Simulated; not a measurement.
# La_Zn in ZnS (F-43m), charge 0, part 2 of 2

One charge state (0) of a substitutional impurity in ZnS (F-43m), run in a cell of 54 host atoms with 1 Zn taken out and 1 La put in.

Plane-wave PAW DFT, r2SCAN; relaxation and single points of a defect supercell.

So far: The structure; Relaxation, r2SCAN.

### Step 3. Levels and charges at this geometry

Level of this step: plane-wave PAW DFT, r2SCAN; single point of a neutral defect supercell on the structure relaxed with r2SCAN; PAW set soft_1.

Defect states can disperse in a cell of this size, so the energy is taken again at a 2×2×2 shifted mesh, on the relaxed structure. This run also reports how far each state near the gap is spread, and the spin density at the nuclei.

The sampling is now a 2×2×2 shifted mesh.

q0_M1.point/input.yaml

```yaml
crystal:
  checkpoint: "../q0_M1.relax.run"
  host: checkpoint
basis:
  ecutwfc: 500
  xc_grid: 2
hamiltonian:
  xc: r2scan
  pseudopotentials: { kind: paw, paw: { folder: soft_1 } }
kpoints:
  mp_grid: { grid: [2, 2, 2], shift: [0.5, 0.5, 0.5] }
magnetization:
  spin_polarized: true
  initial_magnetization: 1
  spin_locking: { lock_magnetization: hard }
scf:
  occupations: { method: fermi_dirac, width: 0.01 }
  max_iter: 100
output:
  forces: true
  eigenvalues: true
  charged_corrections:
    epsilon: 6.09
    static_epsilon: 9.21
    defect_position: [0.666667, 0.333333, 0.666667]
  eigenstates: { localisation: true }
  populations: true
  efg: {}
checkpoint:
  read: "../q0_M1.relax.run"
  write: "../q0_M1.point.run"
  compress: false
  write_wavefunctions: false
  write_every: 100000
```

Run with:

```
$ dft run input.yaml --threads 8 --pin off --max-ram 15073MiB --backend cpu --events-out ev --progress --plain --runs-dir out
```

Numbers of over 12 decimals in the logs are rounded to 6 here.

Log:

```text
[...]
crystal.checkpoint: the structure is that of <dir>, a `relax` run, at its step 8: its result, under r2scan at a charge of 0 e; 54 atoms read, 0 with a starting moment; crystal.structure_sha256 for this input is
La: projections on atomic orbitals take those of the free atom [Kr 4d10] 4f0 5s2 5p6 5d1 6s2, of charge +0.00 (hamiltonian.pseudopotentials.projection_atoms); the dataset's partial waves leave at most 1.9e-5 of an orbital's norm unspanned inside its sphere
La: output.efg is read without spin–orbit coupling, which moves field gradients at and beside such atoms by some per cent and up to a factor of two; PAW files take it under magnetization.noncollinear and magnetization.spin_orbit
[...]
Crystal: 54 atoms, lattice volume = 1057.178 Å³
Basis set: ecut = 500 eV, 26813 PW (Γ), exchange–correlation on 180×180×180 points (8 copies of the dense FFT grid, shifted against one another)
Bands: 297, of which v1, the nominal top of the filled ones, is band 243 counted from 1 (242 counted from 0)
Symmetry: 1 space group operations
[...]
k-points: 4 of 8 (time reversal used)
[...]
Stability of the state it starts from, as read at its close in the collinear treatment: not read, because the mixer in use, unlike msr1, does not test its closes by its own steps (another_mixer); its run was given moments
Starting moments: Σ|m| = 1 μB on 54 of 54 sites; this step starts from the density that it was given
[...]
SCF iter  15: F=-117241.821981 eV  HF=-117241.821981 eV  |F-HF|=4.95e-10  |Δ(HF+E_count)|=   2.79e-9  Δρ=4.21e-7 (↑4.21e-7 ↓3.98e-7)  dr2=6.37e-9  dr2_τ=4.98e-11  dr2_m=8.59e-11  M=1.000 μB ∫|m|=1.021 μB  ethr=2.63e-12  ⟨swp⟩=3.0  Hψ=5333  notcnv=0
SCF 1 converged in 15 iterations: F = -117241.821981 eV  dr2 = 6.37e-9
[...]
this state was not tested for a lower state beside it, because the mixer in use, unlike msr1, does not test its closes by its own steps (another_mixer; see scf.mixing.algorithm and scf.lower_state_search)
SCF converged after 15 iterations
Magnetization: 1.0000 μB (243.0000 up, 242.0000 down)
Absolute magnetization: 1.0305 μB (∫|ρ↑−ρ↓|, with the PAW one-centre terms)
[...]
Per-site moments (μB) at R_I (Å): [(0.00380247, 0.961356), (0.00207625, 0.947006), (0.00221085, 0.959278), [... 51 left out ...]
Free energy (F): -117241.821981 eV
[...]
Internal energy: -117241.821892 eV  (E = F + TS)
E sigma→0 (E₀):  -117241.821936 eV
Entropy (-TS):   -0.000089 eV (-0.002 meV/atom)
Fermi energy:    9.185721 (↑ 9.454914, ↓ 7.395628) eV
[...]
--- Forces (eV/Å), atoms counted from 1 ---
  atom   1  Zn     0.02269085     0.01448106     0.02435700
  atom   2  S     -0.04086472     0.04227257    -0.03129440
  [... 19 atoms left out ...]
  atom  22  S     -0.19503702    -0.20034025    -0.19154918
  [... 1 atom left out ...]
  atom  24  S      0.08098550     0.08318399    -0.08453854
  [... 3 atoms left out ...]
  atom  28  S      0.08366361    -0.09333987     0.08464092
  atom  29  Zn    -0.01942426     0.09272692     0.09642326
  [... 5 atoms left out ...]
  atom  35  Zn    -0.02404831     0.07649001     0.02700615
  [... 4 atoms left out ...]
  atom  40  S     -0.08236052     0.07895878     0.08385191
  atom  41  Zn     0.09721964    -0.01514651     0.09835174
  [... 3 atoms left out ...]
  atom  45  Zn     0.09317078     0.09155691    -0.02048397
  [... 1 atom left out ...]
  atom  47  La    -0.02232980    -0.00163585    -0.03072565
  [... 3 atoms left out ...]
  atom  51  Zn     0.02736144     0.07792885    -0.01494599
  [... 3 atoms left out ...]
  max |Σ_I F_I| component: 1.14e-3 eV/Å
--- PAW observables at the nuclei: V_zz in 10²¹ V/m², potentials from the cell's mean, atoms counted from 1 ---
  [... 42 lines on atoms farther from the defect left out ...]
  atom  22  S  V_zz =    -5.306902   η = 0.0009   by run symmetry: allowed
            electrostatic potential = -1633.397717 V   contact ρ = 19866.176379 e/Å³   contact ρ_s (e/Å³): all electrons +0.635559, valence +0.624898
  [... 2 lines on atoms farther from the defect left out ...]
  atom  24  S  V_zz =    -9.267495   η = 0.1508   by run symmetry: allowed
[...]
atom  28  S  V_zz =    -9.187707   η = 0.1486   by run symmetry: allowed
[...]
atom  29  Zn V_zz =    -0.422020   η = 0.6844   by run symmetry: allowed
[...]
atom  35  Zn V_zz =    -2.005097   η = 0.8720   by run symmetry: allowed
[...]
atom  40  S  V_zz =    -9.238340   η = 0.1504   by run symmetry: allowed
[...]
atom  41  Zn V_zz =    -0.434301   η = 0.7042   by run symmetry: allowed
[...]
atom  45  Zn V_zz =    -0.405745   η = 0.6496   by run symmetry: allowed
[...]
atom  47  La V_zz =   +11.333663   η = 0.0170   by run symmetry: allowed
[...]
atom  51  Zn V_zz =    -2.002096   η = 0.8606   by run symmetry: allowed
[...]
--- Band table (eV; the first three rows and the last of 8) ---
[...]
[... further k-points left out ...]
--- Löwdin populations: 54 sites ---
  site symbol       q [e]    m [muB]
     0     Zn     10.6819     0.0096
     1      S      7.1237     0.0025
  [... 19 atoms left out ...]
    21      S      6.9214     0.0128
  [... 1 atom left out ...]
    23      S      6.8815     0.0054
  [... 3 atoms left out ...]
    27      S      6.8827     0.0060
    28     Zn     10.6719     0.0054
  [... 5 atoms left out ...]
    34     Zn     10.6700     0.0078
  [... 4 atoms left out ...]
    39      S      6.8820     0.0056
    40     Zn     10.6719     0.0053
  [... 3 atoms left out ...]
    44     Zn     10.6720     0.0055
  [... 1 atom left out ...]
    46     La     10.7244     0.3382
  [... 3 atoms left out ...]
    50     Zn     10.6699     0.0077
  [... 3 atoms left out ...]
  spilling = 0.010815 (of n_electrons = 485.000000)
```

Elapsed: 4 min, on 8 threads of Arm Neoverse V2, shared host; peak memory 13 GiB; 28 min of CPU time.

Under r2SCAN at a 2×2×2 shifted mesh the largest force component on this structure is 0.20 eV/Å, so it isn't at rest in these settings.

From eigenstates.tsv, first k-point; energies on the run's zero. The participation number counts the atoms that a state is spread over, of 54; bands count from 0.

| spin | band | energy (eV) | occupation | participation | largest share on | share |
| --- | --- | --- | --- | --- | --- | --- |
| down | 236 | 5.287 | 1.00 | 26.8 | S16 | 0.07 |
| down | 237 | 5.309 | 1.00 | 44.1 | S22 | 0.04 |
| down | 238 | 5.457 | 1.00 | 27.7 | S28 | 0.11 |
| down | 239 | 5.462 | 1.00 | 26.9 | S24 | 0.10 |
| down | 240 | 5.794 | 1.00 | 41.0 | S16 | 0.04 |
| down | 241 | 5.796 | 1.00 | 40.9 | S2 | 0.04 |
| down | 242 | 8.989 | 0.00 | 48.9 | La47 | 0.05 |
| down | 243 | 9.633 | 0.00 | 18.7 | La47 | 0.19 |
| down | 244 | 9.677 | 0.00 | 6.5 | La47 | 0.37 |
| down | 245 | 9.678 | 0.00 | 6.5 | La47 | 0.37 |
| down | 246 | 9.766 | 0.00 | 29.2 | La47 | 0.13 |
| up | 237 | 5.294 | 1.00 | 44.2 | S14 | 0.04 |
| up | 238 | 5.444 | 1.00 | 28.7 | S28 | 0.10 |
| up | 239 | 5.449 | 1.00 | 27.9 | S24 | 0.10 |
| up | 240 | 5.784 | 1.00 | 41.1 | S16 | 0.04 |
| up | 241 | 5.785 | 1.00 | 41.0 | S2 | 0.04 |
| up | 242 | 8.917 | 1.00 | 42.4 | La47 | 0.08 |
| up | 243 | 9.552 | 0.00 | 14.2 | La47 | 0.23 |
| up | 244 | 9.578 | 0.00 | 5.7 | La47 | 0.40 |
| up | 245 | 9.584 | 0.00 | 5.8 | La47 | 0.40 |
| up | 246 | 9.669 | 0.00 | 13.1 | La47 | 0.25 |
| up | 247 | 9.792 | 0.00 | 32.9 | La47 | 0.11 |

Valence electrons by atom (Löwdin), nearest atoms first, with the excess over far atoms of the same element, which can also hold differences between inequivalent host sites (the log counts sites from 0):

| atom | distance from the centre (Å) | electrons | excess |
| --- | --- | --- | --- |
| La47 | 0.52 | 10.724 | - |
| S22 | 2.26 | 6.921 | -0.207 |
| S28 | 2.79 | 6.883 | -0.245 |
| S24 | 2.80 | 6.881 | -0.246 |
| S40 | 2.80 | 6.882 | -0.246 |
| Zn29 | 3.76 | 10.672 | -0.009 |
| Zn45 | 3.76 | 10.672 | -0.009 |
| Zn41 | 3.77 | 10.672 | -0.009 |

The largest moments in the atoms' spheres: La47 0.12, S46 0.01, S30 0.01, S42 0.01, S22 0.01, Zn13 0.01 μB.

Contact couplings A = (2/3) μ0 ge μB gN μN ρs / (2S h), for each element's most abundant magnetic isotope:

| atom | isotope | distance from the centre (Å) | contact spin density (e/Å³) | A (MHz) |
| --- | --- | --- | --- | --- |
| La47 | 139La | 0.52 | 1.31 | 123.9 |
| Zn13 | 67Zn | 6.60 | 1.31 | 54.4 |
| S46 | 33S | 4.41 | 1.07 | 54.3 |
| S30 | 33S | 4.40 | 1.05 | 53.4 |
| S42 | 33S | 4.41 | 1.03 | 52.2 |
| Zn17 | 67Zn | 6.54 | 0.953 | 39.6 |
| Zn49 | 67Zn | 6.54 | 0.943 | 39.1 |
| Zn7 | 67Zn | 6.54 | 0.928 | 38.5 |
| S54 | 33S | 4.47 | 0.709 | 36.1 |
| S12 | 33S | 4.46 | 0.690 | 35.1 |

From the caveats of place-levels on the r2SCAN run of this state at a 2×2×2 shifted mesh, each cut to its opening words:

- charge 0 (1 μB): a band-filling correction moves a carrier to the host's band edge, which changes its energy by -0.446 eV
- charge 0 (1 μB): its alignment with the host at atomic sites is doubtful: the mean over the far sites moves by +0.0828 eV from their farther parts to their nearer, more than [...]
- charge 0 (1 μB): its moments are held at its close (magnetization.spin_locking), by a field of 0.197 eV a Bohr magneton, and its energy and levels are of the state that this [...]
- charge 0 (1 μB): flagged: stability check not made

### Step 4. What came out

```
charge                                                                 : 0
total moment                                                           : 1.00 μB, locked in the input
energy gained in the first finished relaxation of this state as set up : 4.67 eV, from the randomly displaced start
largest displacement from the ideal sites                              : 0.52 Å
neighbours of La47                                                     : S 2.67, S 2.68, S 2.68, S 2.79, Zn 3.55, Zn 3.55, Zn 3.55 Å
move of La47 off its site                                              : 0.52 Å
states at the filling edge                                             : highest filled above lowest empty
```

What this shows: At charge 0 the cell relaxes by 4.67 eV from its start (a figure that depends in part on that start) in its first finished relaxation; after the last one (r2SCAN) atoms stand up to 0.52 Å from the ideal sites. place-levels (r2SCAN) holds charge 0 at 1 μB, and puts (+1/0) at 2.70 eV (with band filling) and (0/−1) at 2.70 eV (with band filling) above the valence top, with a gap of 2.70 eV. The energy fell by 4.674 eV from the randomly displaced start; against the sites as typed, La47 ends farthest off, by 0.52 Å, once the mean shift is taken out. Under r2SCAN at a 2×2×2 shifted mesh, the highest filled level lies above the lowest empty one, over k-points or spin channels, under a smearing of 0.01 eV. Under r2SCAN at a 2×2×2 shifted mesh, the place-levels run that reads this state adds a band-filling term of -0.45 eV, which it does where it finds carriers beyond a band edge of the host. Under r2SCAN the spin or a carrier reads as spread out; as far as it is, those hyperfine couplings shrink as the cell grows and aren't those of a centre alone. What this leaves open: r2SCAN makes the gap too small and tends to spread out bound carriers; spin–orbit coupling, which can matter with heavy atoms, is left out; force components of up to 0.20 eV/Å remain in a run at the final settings.

[Logs are printed without paths, hosts, clocks, repeated set-up lines and the standing remarks that a program may print on its own settings, such as how far it seeks lower states.]

[Hosts, paths, dates, database ids (printed as entryN), source tags and the programs' standing remarks are cut or masked in the printed files.]

[A defect's name tells the site on which it was built; relaxed atoms can leave that site.]

[For some hosts the program warned that the k-mesh of the response run may be too coarse for force constants and the static dielectric constant; such warnings are not shown here.]
